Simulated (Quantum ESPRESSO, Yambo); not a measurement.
AlN (F-43m), treated twice.

```
Al N
1.0
     0.00000    2.18399    2.18399
     2.18399    0.00000    2.18399
     2.18399    2.18399    0.00000
Al N
1 1
Direct
  0.00000 0.00000 0.00000
  0.75000 0.75000 0.75000
```

The cell and positions are those that the Materials Project relaxed with its own functionals (PBE, PBE+U or r2SCAN), kept fixed. This is not the form that AlN usually takes at ambient conditions.

The first (Yambo, G0W0 on PBE, norm-conserving files, 4×4×4 mesh, 51 bands, screening to 129.3 eV, Godby-Needs plasmon pole) moved the gap on the mesh from 3.32 eV to 4.35 eV.

What gap does the second give (Yambo, evGW on PBE, norm-conserving files, 4×4×4 mesh, 51 bands, screening to 129.3 eV, Godby-Needs plasmon pole, carried to self-consistency)?

4.95 eV, that is +0.60 eV from the first. Updating W too weakens the screening and widens the gap further.

The 4×4×4 mesh is coarse for this cell, which bears on the long-range parts of exchange and screening.

Wall times in the study that this comes from, which may hold more runs than are used here (PBE, AlN, 2 atoms, cutoff 72 Ry), all on 8 MPI ranks of Arm Neoverse V1, shared host:

| program | run | k-mesh | bands | runs | wall time |
| --- | --- | --- | --- | --- | --- |
| Quantum ESPRESSO's pw.x | SCF | 8×8×8 | – | 1 | 1.7 s |
| Quantum ESPRESSO's pw.x | states at fixed density | 4×4×4 | 51 | 1 | 1.2 s |

Each time is that of one step. Some steps read the files of earlier runs, which need not all be listed here.

[Paths, hosts, dates, memory and timing lines, banners, echoed tables and standing remarks are left out of the program output.]

[Logs are printed without paths, hosts, clocks, repeated set-up lines and the standing remarks that a program may print on its own settings, such as how far it seeks lower states.]

[Runs of the session that timed out or met a known fault of the program may be left out.]

[Hosts, paths, dates, database ids (printed as entryN), source tags and the programs' standing remarks are cut or masked in the printed files.]

[This study's Quantum ESPRESSO runs used version 7.5.]
